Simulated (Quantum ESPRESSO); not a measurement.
# Angle-resolved view of monolayer T-TaS2, part 3 of 4

Aim: the bands that angle-resolved photoemission would see on monolayer T-TaS2, and the vacuum level. The plain 1×1 cell leaves out the charge-density wave that the real sheet forms. Spin–orbit coupling is left out of the bands unless a step names it.

Quantum ESPRESSO 7.5; DFT, PBEsol, plane waves, ultrasoft GBRV pseudopotentials, scalar-relativistic.

So far: Set-up; Relaxation; Self-consistent run; Planar potential and vacuum level.

### 5. Bands by layer

The bands are solved at chosen points on the fixed potential, and their plane-wave coefficients give each state's share by layer.

Contents of bands.in:

```
&control
  calculation = 'bands'
  prefix = 'pes'
  outdir = './tmp'
  pseudo_dir = './pp'
  verbosity = 'high'
/
&system
  ibrav = 0
  nat = 3
  ntyp = 2
  ecutwfc = 40.0
  ecutrho = 200.0
  occupations = 'smearing'
  nbnd = 21
  smearing = 'fd'
  degauss = 0.00147
  nspin = 2
  starting_magnetization(2) = -0.046
/
&electrons
  conv_thr = 1.8e-08
  mixing_beta = 0.3
  electron_maxstep = 120
  mixing_mode = 'local-TF'
  diago_full_acc = .true.
/
ATOMIC_SPECIES
S 32.0600 s_pbesol_v1.4.uspp.F.UPF
Ta 180.9479 ta_pbesol_v1.uspp.F.UPF
CELL_PARAMETERS angstrom
 3.350000240 0.000000000 0.000000000
 -1.675000120 2.901183960 0.000000000
 0.000000000 0.000000000 17.930001930
ATOMIC_POSITIONS crystal
S 0.333333330 0.666666670 0.584175410
Ta 0.000000000 0.000000000 0.500000000
S 0.666666670 0.333333330 0.415824590
K_POINTS crystal
48
 0.33333333 0.33333333 0.00000000 1
 0.31666667 0.31666667 0.00000000 1
 0.30000000 0.30000000 0.00000000 1
 0.28333333 0.28333333 0.00000000 1
 0.26666667 0.26666667 0.00000000 1
 0.25000000 0.25000000 0.00000000 1
 ! [... 40 more points ...]
 0.36666667 0.26666667 0.00000000 1
 0.35000000 0.30000000 0.00000000 1
```

The run is started by

```bash
OMP_NUM_THREADS=1 mpirun -n 4 pw.x -nk 4 -in bands.in > bands.out
```

Output:

```text
[banner, memory and clock lines left out]
Program PWSCF v.7.5 starts

          URL

     Atomic positions and unit cell read from directory:
     ./tmp/pes.save/

     Message from routine setup:
     using ibrav=0 with symmetry is DISCOURAGED, use correct ibrav instead

     G-vector sticks info

     bravais-lattice index     =            0
     lattice parameter (alat)  =       6.3306  a.u.
     unit-cell volume          =    1175.9722 (a.u.)^3
     number of atoms/cell      =            3
     number of atomic types    =            2
     number of electrons       =        25.00
     number of Kohn-Sham states=           21
     kinetic-energy cutoff     =      40.0000  Ry
     charge density cutoff     =     200.0000  Ry
     Exchange-correlation= SLA  PW   PSX  PSC
                           (   1   4  10   8   0   0   0)

     celldm(1)=   6.330583  celldm(2)=   0.000000  celldm(3)=   0.000000
     celldm(4)=   0.000000  celldm(5)=   0.000000  celldm(6)=   0.000000

     crystal axes: (cart. coord. in units of alat)
               a(1) = (   1.000000   0.000000   0.000000 )
               a(2) = (  -0.500000   0.866025   0.000000 )
               a(3) = (   0.000000   0.000000   5.352239 )

     reciprocal axes: (cart. coord. in units 2 pi/alat)
               b(1) = (  1.000000  0.577351 -0.000000 )
               b(2) = (  0.000000  1.154701  0.000000 )
               b(3) = (  0.000000 -0.000000  0.186838 )

     PseudoPot. # 1 for S  read from file:
     ./pp/s_pbesol_v1.4.uspp.F.UPF
     Pseudo is Ultrasoft + core correction, Zval =  6.0
     Generated by new atomic code, or converted to UPF format
     Using radial grid of  907 points,  6 beta functions with:
                l(1) =   0
                l(2) =   0
                l(3) =   1
                l(4) =   1
                l(5) =   2
                l(6) =   2
     Q(r) pseudized with  8 coefficients,  rinner =    1.300   1.300   1.300
                                                       1.300   1.300

     PseudoPot. # 2 for Ta read from file:
     ./pp/ta_pbesol_v1.uspp.F.UPF
     Pseudo is Ultrasoft + core correction, Zval = 13.0
     Generated by new atomic code, or converted to UPF format
     Using radial grid of  921 points,  7 beta functions with:
                l(1) =   0
                l(2) =   0
                l(3) =   1
                l(4) =   1
                l(5) =   2
                l(6) =   2
                l(7) =   3
     Q(r) pseudized with  6 coefficients,  rinner =    1.300   1.300   1.300
                                                       1.300   1.300   1.300
                                                       1.300

     atomic species   valence    mass     pseudopotential
     S                 6.00    32.06000     S ( 1.00)
     Ta               13.00   180.94790     Ta( 1.00)

     Starting magnetic structure
     atomic species   magnetization
     S               0.000
     Ta             -0.046

     12 Sym. Ops., with inversion, found

                                    s                        frac. trans.

      isym =  1     identity

 cryst.   s( 1) = (     1          0          0      )
                  (     0          1          0      )
                  (     0          0          1      )

 cart.    s( 1) = (  1.0000000  0.0000000  0.0000000 )
                  (  0.0000000  1.0000000  0.0000000 )
                  (  0.0000000  0.0000000  1.0000000 )

      isym =  2     180 deg rotation - cart. axis [1,0,0]

 cryst.   s( 2) = (     1          0          0      )
                  (    -1         -1          0      )
                  (     0          0         -1      )

 cart.    s( 2) = (  1.0000000  0.0000000  0.0000000 )
                  (  0.0000000 -1.0000000  0.0000000 )
                  (  0.0000000  0.0000000 -1.0000000 )

      isym =  3     120 deg rotation - cryst. axis [0,0,1]

 cryst.   s( 3) = (     0          1          0      )
                  (    -1         -1          0      )
                  (     0          0          1      )

 cart.    s( 3) = ( -0.5000000 -0.8660258  0.0000000 )
                  (  0.8660250 -0.5000000  0.0000000 )
                  (  0.0000000  0.0000000  1.0000000 )

      isym =  4     120 deg rotation - cryst. axis [0,0,-1]

 cryst.   s( 4) = (    -1         -1          0      )
                  (     1          0          0      )
                  (     0          0          1      )

 cart.    s( 4) = ( -0.5000000  0.8660258  0.0000000 )
                  ( -0.8660250 -0.5000000  0.0000000 )
                  (  0.0000000  0.0000000  1.0000000 )

      isym =  5     180 deg rotation - cryst. axis [0,1,0]

 cryst.   s( 5) = (    -1         -1          0      )
[...]
cart.    s( 5) = ( -0.5000000 -0.8660258  0.0000000 )
[...]
isym =  6     180 deg rotation - cryst. axis [1,1,0]

 cryst.   s( 6) = (     0          1          0      )
[...]
cart.    s( 6) = ( -0.5000000  0.8660258  0.0000000 )
[...]
isym =  7     inversion

 cryst.   s( 7) = (    -1          0          0      )
[...]
cart.    s( 7) = ( -1.0000000  0.0000000  0.0000000 )
[...]
isym =  8     inv. 180 deg rotation - cart. axis [1,0,0]

 cryst.   s( 8) = (    -1          0          0      )
[...]
cart.    s( 8) = ( -1.0000000  0.0000000  0.0000000 )
[...]
isym =  9     inv. 120 deg rotation - cryst. axis [0,0,1]

 cryst.   s( 9) = (     0         -1          0      )
[...]
cart.    s( 9) = (  0.5000000  0.8660258  0.0000000 )
[...]
isym = 10     inv. 120 deg rotation - cryst. axis [0,0,-1]

 cryst.   s(10) = (     1          1          0      )
[...]
cart.    s(10) = (  0.5000000 -0.8660258  0.0000000 )
[...]
isym = 11     inv. 180 deg rotation - cryst. axis [0,1,0]

 cryst.   s(11) = (     1          1          0      )
                  (     0         -1          0      )
                  (     0          0          1      )

 cart.    s(11) = (  0.5000000  0.8660258  0.0000000 )
                  (  0.8660250 -0.5000000  0.0000000 )
                  (  0.0000000  0.0000000  1.0000000 )

      isym = 12     inv. 180 deg rotation - cryst. axis [1,1,0]

 cryst.   s(12) = (     0         -1          0      )
                  (    -1          0          0      )
                  (     0          0          1      )

 cart.    s(12) = (  0.5000000 -0.8660258  0.0000000 )
                  ( -0.8660250 -0.5000000  0.0000000 )
                  (  0.0000000  0.0000000  1.0000000 )

[...]
k(   44) = (   0.4166667   0.1666667   0.0000000), wk =   0.0208333
        k(   45) = (   0.4000000   0.2000000   0.0000000), wk =   0.0208333
        k(   46) = (   0.3833333   0.2333333   0.0000000), wk =   0.0208333
        k(   47) = (   0.3666667   0.2666667   0.0000000), wk =   0.0208333
        k(   48) = (   0.3500000   0.3000000   0.0000000), wk =   0.0208333

     Dense  grid:    56259 G-vectors     FFT dimensions: (  30,  30, 160)

     Smooth grid:    40187 G-vectors     FFT dimensions: (  25,  25, 144)

     Dynamical RAM for                 wfc:       1.61 MB

     Dynamical RAM for     wfc (w. buffer):       1.61 MB

     Dynamical RAM for           str. fact:       1.72 MB

     Dynamical RAM for           local pot:       0.00 MB

     Dynamical RAM for          nlocal pot:       4.68 MB

     Dynamical RAM for                qrad:       4.24 MB

     Dynamical RAM for          rho,v,vnew:      11.74 MB

     Dynamical RAM for           G-vectors:       3.53 MB

     Dynamical RAM for          h,s,v(r/c):       0.08 MB

     Dynamical RAM for          <psi|beta>:       0.02 MB

     Dynamical RAM for                 psi:       3.22 MB

     Dynamical RAM for                hpsi:       3.22 MB

     Dynamical RAM for                spsi:       3.22 MB

     Dynamical RAM for      wfcinit/wfcrot:       3.23 MB

     Dynamical RAM for           addusdens:      77.47 MB

     Generating pointlists ...
     new r_m :   0.3021 (alat units)  1.9124 (a.u.) for type    1
     new r_m :   0.3021 (alat units)  1.9124 (a.u.) for type    2

     The potential is recalculated from file :
     ./tmp/pes.save/charge-density

     negative rho (up, down):  4.701E-02 4.701E-02
     Starting wfcs are   21 randomized atomic wfcs

     Band Structure Calculation
     Davidson diagonalization with overlap

     Computing kpt #:     1  of    24 on this pool

     Computing kpt #:     2  of    24 on this pool

     Computing kpt #:     3  of    24 on this pool

     Computing kpt #:     4  of    24 on this pool

     Computing kpt #:     5  of    24 on this pool

     Computing kpt #:     6  of    24 on this pool

     Computing kpt #:     7  of    24 on this pool

     Computing kpt #:     8  of    24 on this pool

     Computing kpt #:     9  of    24 on this pool

     Computing kpt #:    10  of    24 on this pool

     Computing kpt #:    11  of    24 on this pool

     Computing kpt #:    12  of    24 on this pool

     Computing kpt #:    13  of    24 on this pool

     Computing kpt #:    14  of    24 on this pool

     Computing kpt #:    15  of    24 on this pool

     Computing kpt #:    16  of    24 on this pool

     Computing kpt #:    17  of    24 on this pool

     Computing kpt #:    18  of    24 on this pool

     Computing kpt #:    19  of    24 on this pool

     Computing kpt #:    20  of    24 on this pool

     Computing kpt #:    21  of    24 on this pool

     Computing kpt #:    22  of    24 on this pool

     Computing kpt #:    23  of    24 on this pool

     Computing kpt #:    24  of    24 on this pool

     ethr =  7.20E-11,  avg # of iterations = 58.1

     End of band structure calculation

 ------ SPIN UP ------------

          k = 0.3333 0.5774 0.0000 (  4986 PWs)   bands (ev):

   -68.7273 -35.3651 -35.3651 -35.1279 -12.7575 -12.7575  -5.4861  -5.3215
    -5.3215  -3.5751  -3.5751  -3.4146   1.3786   1.7411   1.7411   4.4954
     4.4954   6.5164   8.4253   8.4977   8.4977

          k = 0.3167 0.5485 0.0000 (  4982 PWs)   bands (ev):

   -68.7274 -35.3789 -35.3496 -35.1282 -12.7974 -12.7293  -5.6270  -5.3236
    -5.1423  -3.6650  -3.5555  -3.3463   1.2974   1.6107   1.9684   4.2390
     4.7590   6.5243   8.1614   8.3048   8.8658

          k = 0.3000 0.5196 0.0000 (  4994 PWs)   bands (ev):

   -68.7275 -35.3899 -35.3338 -35.1290 -12.8373 -12.7273  -5.7693  -5.3157
    -4.9005  -3.7722  -3.5721  -3.2262   1.1794   1.4872   2.2479   3.9948
     5.0277   6.5443   7.8782   8.0377   9.1383

          k = 0.2833 0.4907 0.0000 (  5000 PWs)   bands (ev):

   -68.7279 -35.3971 -35.3179 -35.1304 -12.8764 -12.7557  -5.8513  -5.3034
    -4.6572  -3.8529  -3.6290  -3.0876   1.0714   1.3721   2.5049   3.7890
     5.2742   6.5734   7.6210   7.7559   8.7504

          k = 0.2667 0.4619 0.0000 (  5004 PWs)   bands (ev):

   -68.7283 -35.4002 -35.3020 -35.1324 -12.9140 -12.8164  -5.8672  -5.2926
    -4.4232  -3.8931  -3.7236  -2.9357   0.9713   1.2657   2.6991   3.6443
     5.4587   6.6126   7.4152   7.5102   8.3309

          k = 0.2500 0.4330 0.0000 (  5004 PWs)   bands (ev):

   -68.7289 -35.3990 -35.2863 -35.1351 -12.9494 -12.9085  -5.8167  -5.2869
    -4.2164  -3.8847  -3.8398  -2.7735   0.8701   1.1680   2.8067   3.5628
     5.5307   6.6629   7.2875   7.3288   7.9625

          k = 0.2333 0.4041 0.0000 (  5008 PWs)   bands (ev):

   -68.7297 -35.3934 -35.2711 -35.1385 -13.0291 -12.9823  -5.7036  -5.2856
    -4.1362  -3.8770  -3.8255  -2.6043   0.7615   1.0795   2.8437   3.5074
     5.4597   6.7128   7.1893   7.2251   7.6966

          k = 0.2167 0.3753 0.0000 (  5016 PWs)   bands (ev):

   -68.7306 -35.3836 -35.2566 -35.1424 -13.1732 -13.0126  -5.5352  -5.2840
    -4.2691  -3.7452  -3.7186  -2.4330   0.6472   1.0014   2.8378   3.4439
     5.2687   6.6925   7.0676   7.1401   7.5618

          k = 0.2000 0.3464 0.0000 (  5016 PWs)   bands (ev):

[...]
5.0059   6.4979   6.9575   7.0786   7.4051

          k = 0.1833 0.3175 0.0000 (  5025 PWs)   bands (ev):

[...]
4.7101   6.2253   6.6999   7.1479   7.2037

          k = 0.1667 0.2887 0.0000 (  5037 PWs)   bands (ev):

[...]
4.4086   5.9485   6.4164   6.9147   7.3148

          k = 0.1500 0.2598 0.0000 (  5037 PWs)   bands (ev):

[...]
4.1235   5.6863   6.1355   6.6666   7.4462

          k = 0.1333 0.2309 0.0000 (  5039 PWs)   bands (ev):

[...]
3.8766   5.4447   5.8705   6.4289   7.5417

          k = 0.1167 0.2021 0.0000 (  5065 PWs)   bands (ev):

[...]
3.7551   5.2257   5.6276   6.2027   7.4200

          k = 0.1000 0.1732 0.0000 (  5055 PWs)   bands (ev):

[...]
3.8636   5.0294   5.4096   5.9869   7.0643

          k = 0.0833 0.1443 0.0000 (  5059 PWs)   bands (ev):

[...]
3.9626   4.8554   5.2180   5.7809   6.7006

[...]
------ SPIN DOWN ----------

[...]
k = 0.4667 0.3464 0.0000 (  5018 PWs)   bands (ev):

[...]
4.8418   5.2297   6.4731   7.4543   8.4634

          k = 0.4500 0.3753 0.0000 (  5018 PWs)   bands (ev):

[...]
4.9379   5.5158   6.5482   7.7861   8.4874

          k = 0.4333 0.4041 0.0000 (  5002 PWs)   bands (ev):

[...]
5.0339   5.8625   6.6316   8.1742   8.3295

          k = 0.4167 0.4330 0.0000 (  4996 PWs)   bands (ev):

[...]
5.1025   6.2543   6.6863   8.2408   8.5703

          k = 0.4000 0.4619 0.0000 (  4984 PWs)   bands (ev):

   -68.7274 -35.4183 -35.2927 -35.1297 -13.0144 -12.6166  -6.2706  -5.1621
    -4.2922  -3.8194  -3.6953  -2.9510   0.4183   2.2232   2.3628   3.9117
     5.1195   6.6777   6.6794   8.2662   8.8493

          k = 0.3833 0.4907 0.0000 (  4976 PWs)   bands (ev):

   -68.7271 -35.4064 -35.3113 -35.1286 -12.9409 -12.6473  -6.0810  -5.2245
    -4.5437  -3.7602  -3.7272  -3.0650   0.6932   2.1256   2.1499   3.9481
     5.0663   6.6240   7.1213   8.3822   8.9735

          k = 0.3667 0.5196 0.0000 (  4980 PWs)   bands (ev):

   -68.7269 -35.3933 -35.3301 -35.1278 -12.8696 -12.6816  -5.8729  -5.2728
    -4.8473  -3.6888  -3.6809  -3.1973   0.9709   1.9422   2.0069   4.0695
     4.9356   6.5642   7.5749   8.5109   8.9319

          k = 0.3500 0.5485 0.0000 (  4972 PWs)   bands (ev):

   -68.7268 -35.3791 -35.3480 -35.1273 -12.8063 -12.7186  -5.6533  -5.3050
    -5.1344  -3.6216  -3.6113  -3.3329   1.2370   1.7665   1.8760   4.2590
     4.7373   6.5276   8.0278   8.5678   8.7300

     XML data file, pseudopotentials, collected wavefunctions

                                        0.00s GPU  (    1372 calls)
```

It took 43 s on 4 MPI ranks of Arm Neoverse V1, shared host.

A(k,E), total, spin up over k along the path and E. Zero: Fermi level.

Ten even steps from '_' (0.05 eV⁻¹) to '@' (3.51 eV⁻¹), each cell a mean:
```
==::______..::....::++%%@@%%**==------++==::::::----::..::++
__::--::....::++**++++==--======------..________....::::::__
____..::----::........______..::::::______..::----::..______
__..--------::..______________________..--============::____
----..______::--..________________..==++==::......::--++++--
##==--....____..--::..________..==++==..______________..--**
::--==++==--------====::..::==++--..__________________..--::
______..::--======++**######++::..__________________..::____
____________..........--++--::::--::..____________::::______
____________________..==**++..__....----::::....::..________
__________________..====..--==::..........::::::..__________
__________..::--==++==..__..--==++++==----------..__________
______..--::..::==++----::----==::::--==--::::::--::..______
..::--::....--==--..__......__..::..__..::--------++==--::..
%%##==--==**==--::::....::::..::--==--::::::::....::==++##%%
::--++%%**::::------==++++++==--::------==++++++++++**++--::
..::--::::====::::--::..__..::--::::====--::--====--::----..
##++----==****++::..____________::====------::::::::----++##
========--......--::..______..::--::::--::____________..--==
__......__________..::------::..________::::..____..::--..__
__________________________________________..::----::..______
____________________________________________________________
```
Columns: k along the path (Å⁻¹) from 0 to 2.96; rows upwards: E (eV) from -7.7 to 4.47.

A(k,E), total, spin dn over k along the path and E. Zero: Fermi level.

Values in eV⁻¹, 12 rows by 16 columns, each cell a mean:
```
1.03 0.60 0.39 0.95 1.31 1.86 2.51 2.23 1.30 1.25 1.28 0.65 0.75 0.94 0.86 1.05
0.24 0.96 1.33 0.94 0.65 0.48 0.27 0.36 0.74 0.59 0.33 0.87 1.20 1.06 0.53 0.21
1.40 0.56 0.34 0.71 0.70 0.23 0.16 0.18 0.37 1.19 1.49 0.96 0.60 0.78 1.37 1.57
1.17 1.48 1.35 1.04 1.23 1.43 0.81 1.21 1.53 0.67 0.20 0.12 0.10 0.12 0.45 1.01
0.12 0.18 0.43 0.80 0.91 1.25 2.15 1.58 0.94 0.63 0.24 0.15 0.14 0.53 0.57 0.13
0.08 0.09 0.12 0.20 0.31 0.98 1.58 1.42 0.62 0.57 0.84 0.89 0.89 0.46 0.11 0.08
0.14 0.22 0.67 0.91 1.51 1.63 0.65 1.09 1.67 1.58 1.41 1.06 1.05 0.59 0.20 0.14
1.48 1.17 0.96 1.49 1.16 0.47 0.68 0.52 0.83 0.67 0.69 0.98 0.96 1.40 1.36 1.46
1.30 2.04 1.92 1.04 1.02 1.38 1.52 1.50 1.11 1.37 1.44 1.61 1.67 1.68 1.97 1.34
1.94 1.28 1.53 1.82 1.20 0.40 0.20 0.25 0.79 1.43 1.30 0.95 0.93 0.95 1.08 1.90
0.69 0.84 0.47 0.23 0.50 0.78 0.78 0.79 0.70 0.38 0.67 0.69 0.33 0.48 0.84 0.72
0.09 0.09 0.07 0.06 0.06 0.09 0.12 0.11 0.07 0.06 0.08 0.30 0.66 0.52 0.17 0.09
```
Columns: k along the path (Å⁻¹) from 0 to 2.96; rows upwards: E (eV) from -7.7 to 4.47.

A(k,E), top over k along the path and E. Zero: Fermi level.

Ten even steps from '_' (0.02 eV⁻¹) to '@' (1.94 eV⁻¹), each cell a mean:
```
--..________::....::++%%@@%%++--::::--==--::::::----......--
__..::......::==++++++==--====--::::::..__________..::::..__
______....::::........______..::::..________________________
__________....__________________________....________..______
....__________..__________________..::::..____________..::..
--::....________....__________..----::__________________..--
__..::----::::::::::::..__..----::______________________..__
________..::::::::::--==--==--..____________________....____
____________________....::::........______________....______
____________________..==##++..____....::........::..________
__________________..====::====::..____......::::..__________
__________..----==++==..__..--++**++==----------..__________
______::----::::==++----::----==::::==++==::::::==::..______
::--==--....--==--..__......__..::..__..::--------**++==--::
@@##++--==++==--::..............----::::::::......::++++##@@
::--++##**::..::::::::------::::..----::==++++==++++****--::
..::==::::----::..::..______..::::..--==::::--++==--::----..
##++------++++==::______________..------------::::------++##
======----......::::..______..::::::::::..____________..--==
__....____________..::::::::::..________::::..____..::::..__
__________________________________________..::::::::..______
____________________________________________________________
```
Columns: k along the path (Å⁻¹) from 0 to 2.96; rows upwards: E (eV) from -7.7 to 4.47.

(Part 3 of 4 ends here.)

[Logs are printed without paths, hosts, clocks, repeated set-up lines and the standing remarks that a program may print on its own settings, such as how far it seeks lower states.]

[Hosts, paths, dates, database ids (printed as entryN), source tags and the programs' standing remarks are cut or masked in the printed files.]

[Maps of the electrostatic potential energy from the unnamed code leave out the sawtooth potential of an applied field or a dipole correction, so their vacuum need not be flat; work functions include it.]
